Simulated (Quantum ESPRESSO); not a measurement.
Records of electronic-structure calculations.

```
! title: N (P4_2/mnm): Raman and infrared activity
! method: DFT LDA, scalar-relativistic, plane waves, PseudoDojo norm-conserving pseudopotentials
! program: Quantum ESPRESSO 8.0 development, patched
! settings of one run: cutoff 84 Ry, 8×8×4 k-mesh, fixed occupations, response threshold 1.00e-18, field response on, Raman on, q point (0, 0, 0)
! notes: These are harmonic frequencies at zero temperature: anharmonic shifts and linewidths and thermal expansion are left out. The structure comes from a database and need not be the phase that is stable at ambient conditions.
! space group after relaxation: P4_2/mnm
! volume per atom: 17.0 Å³
! gap on the k-mesh: 6.09 eV
! highest optical zone-centre mode (no LO-TO term): 2367 cm⁻¹
! lowest optical zone-centre mode: 54.6 cm⁻¹
! mean high-frequency dielectric constant: 1.86
! imaginary optical modes at the zone centre (no q mesh in this session): none
CELL_PARAMETERS angstrom
3.70731 0.00000 0.00000
0.00000 3.70731 0.00000
0.00000 0.00000 4.96195
ATOMIC_POSITIONS crystal
N 0.89534 0.89534 0.00000
N 0.60466 0.39534 0.50000
N 0.10466 0.10466 0.00000
N 0.39534 0.60466 0.50000
```

Measured cost of this study's runs, whether or not they are used above (LDA, N, 4 atoms), on shared hosts:

| program | run | k-mesh | cutoff | hardware | runs | wall time |
| --- | --- | --- | --- | --- | --- | --- |
| Quantum ESPRESSO's pw.x | SCF | 4×4×4 | 84 Ry | 4 MPI ranks of Arm Neoverse V1 | 1 | 5.5 s |
| Quantum ESPRESSO's pw.x | cell relaxation | 6×6×4 | 101 Ry | 4 MPI ranks of Arm Neoverse V1 | 1 | 5.8 min |
| Quantum ESPRESSO's pw.x | SCF | 8×8×4 | 84 Ry | 4 MPI ranks of Arm Neoverse V1 | 1 | 17 s |
| Quantum ESPRESSO's ph.x | phonons by linear response | 8×8×4 | 84 Ry | 4 MPI ranks of Arm Neoverse V1 | 1 | 21 min |
| Quantum ESPRESSO's dynmat.x | zone-centre modes, IR and Raman | 8×8×4 | 84 Ry | 1 thread of Arm Neoverse V1 | 2 | 0.46 to 0.47 s each |
| Quantum ESPRESSO's dynmat.x | zone-centre modes, IR and Raman (altered settings) | 8×8×4 | 84 Ry | 1 thread of Arm Neoverse V1 | 1 | 0.48 s |

Each time is that of one step. Some steps read the files of earlier runs, which need not all be listed here.

[Host names and launcher messages were left out of these logs when they were recorded.]

[Logs are printed without paths, hosts, clocks, repeated set-up lines and the standing remarks that a program may print on its own settings, such as how far it seeks lower states.]

[Hosts, paths, dates, database ids (printed as entryN), source tags and the programs' standing remarks are cut or masked in the printed files.]
